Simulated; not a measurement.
## Liquid Si0.8Ge0.2 at 3100 K (114 atoms): a reference run and its variants

Density of this cell: 2.89 g/cm³. The cell holds 114 atoms: 91 Si and 23 Ge. Its edges and angles: a = 13.435 Å, b = 13.435 Å, c = 13.435 Å, α = 90.0°, β = 90.0°, γ = 90.0°. 114 atoms (91 Si, 23 Ge) placed at random at 2.89 g/cm³, melted at 3500 K for 10 ps at fixed volume with the Tersoff potential (Tersoff, Phys. Rev. B 39, 5566 (1989)). Snapshot at the end of a hold of 5 ps at 3100 K and fixed volume.

Geometry: as built.

Reference run: Kohn-Sham DFT, PBE, PAW (set soft_2), plane waves, cutoff 420 eV, Γ point, fermi-dirac smearing of 0.05 eV.

* r.m.s. force component: 1.202 eV/Å
* pressure: 0.2969 GPa
* spacing of highest filled and lowest empty level: 0.0167 eV
* SCF cycles: 10
* time: 25 s on 8 threads of Arm Neoverse V2, shared host

**Question.** The same geometry is run again with each of these changes. How far do the results move, and how long does each run take?
- accuracy high
- k-mesh 2×2×2
- rPW86 exchange with PBE correlation+rVV10
- own harder PAW set (820 eV)
- functional BLYP
- cutoff 250 eV
- basis.ecutwfc = "29.4 Ry"

Each row is set against the plane-wave reference (Kohn-Sham DFT, PBE, PAW (set soft_2), plane waves; r.m.s. force component 1.20 eV/Å). Energies are set beside the reference only for runs with its functional, potentials and electron count. The program adds a Pulay correction for the finite basis to its stress, so pressure follows the cutoff otherwise than in a code without one. Times are for 8 threads of Arm Neoverse V2, shared host. The reference's time includes grids, which some other runs skip.

```csv
run,"Δ force, r.m.s. (meV/Å)",share of r.m.s. force (%),Δ energy (meV/atom),Δ pressure (GPa),cycles,time,host memory (GiB)
reference,-,-,-,-,10,25 s,3.2
accuracy high,0.004,3.0e-4,0,0,12,28 s,3.5
k-mesh 2×2×2,118,9.81,12.8,0.261,8,4.2 min,11
rPW86 exchange with PBE correlation+rVV10,56.8,4.73,-,1.65,10,35 s,4.1
own harder PAW set (820 eV),1.75,0.146,-,0.0139,16,86 s,7.7
functional BLYP,89.7,7.46,-,4.29,10,24 s,3.2
cutoff 250 eV,20.2,1.68,279,0.202,11,13 s,1.7
basis.ecutwfc = "29.4 Ry",0.162,0.0135,0.327,0.002,10,23 s,3.0
```

Among the changes of functional, dispersion, potentials or spin set against this reference, functional BLYP moves the forces most, by 90 meV/Å r.m.s. (7.5 %). Among numerical settings the force difference runs from 0.004 meV/Å (accuracy high) to 118 meV/Å (k-mesh 2×2×2). The tighter setting k-mesh 2×2×2 moves forces by 9.8 %, so the reference isn't converged in that respect. 

[Logs are printed without paths, hosts, clocks, repeated set-up lines and the standing remarks that a program may print on its own settings, such as how far it seeks lower states.]

[Hosts, paths, dates, database ids (printed as entryN), source tags and the programs' standing remarks are cut or masked in the printed files.]
